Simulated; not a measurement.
Records of electronic-structure calculations.

BaTiO3 (Pm-3m): relaxing the cell for a phonon run. The structure is cubic, space group Pm-3m (No. 221). Conventional cell: a = 3.970 Å, b = 3.970 Å, c = 3.970 Å, α = 90.00°, β = 90.00°, γ = 90.00°. Nearest to Ba lie 12 O at 2.81 Å. Ti has 6 O at 1.98 Å nearest. Nearest to O lie 2 Ti at 1.98 Å and 4 Ba at 2.81 Å. Farther neighbours and most contacts between anions are not listed. The calculation used DFT PBEsol, scalar-relativistic, plane waves, PAW, with cutoff 420 eV, 8×8×8 k-mesh, fixed occupations in one of its runs. The space group after relaxation (within 0.01 Å) is Pm-3m. The lattice constant a is 3.970 Å. The lattice constant b is 3.970 Å and the lattice constant c is 3.970 Å. The volume per atom is 12.5 Å³. The gap on the k-mesh is 1.82 eV. It took 3 runs, 14 s in all on 4 threads of Arm Neoverse N1, shared host (the runs of this entry). The forces vanish by symmetry and the pressure is -0.008 GPa, within the tolerances set. The cell now holds 12.51 Å³/atom. The relaxation keeps the symmetry of its start, so it says nothing on stability against lower symmetry. Spin-orbit coupling is left out, which can matter for the heavy elements here.

```xyz
5
Lattice="3.9699 0.0000 0.0000 0.0000 3.9699 0.0000 0.0000 0.0000 3.9699" Properties=species:S:1:pos:R:3 pbc="T T T"
Ba    1.9849    1.9849    1.9849
Ti    0.0000    0.0000    0.0000
O     1.9849    0.0000    0.0000
O     0.0000    1.9849    0.0000
O     0.0000    0.0000    1.9849
```

[Logs are printed without paths, hosts, clocks, repeated set-up lines and the standing remarks that a program may print on its own settings, such as how far it seeks lower states.]

[Hosts, paths, dates, database ids (printed as entryN), source tags and the programs' standing remarks are cut or masked in the printed files.]
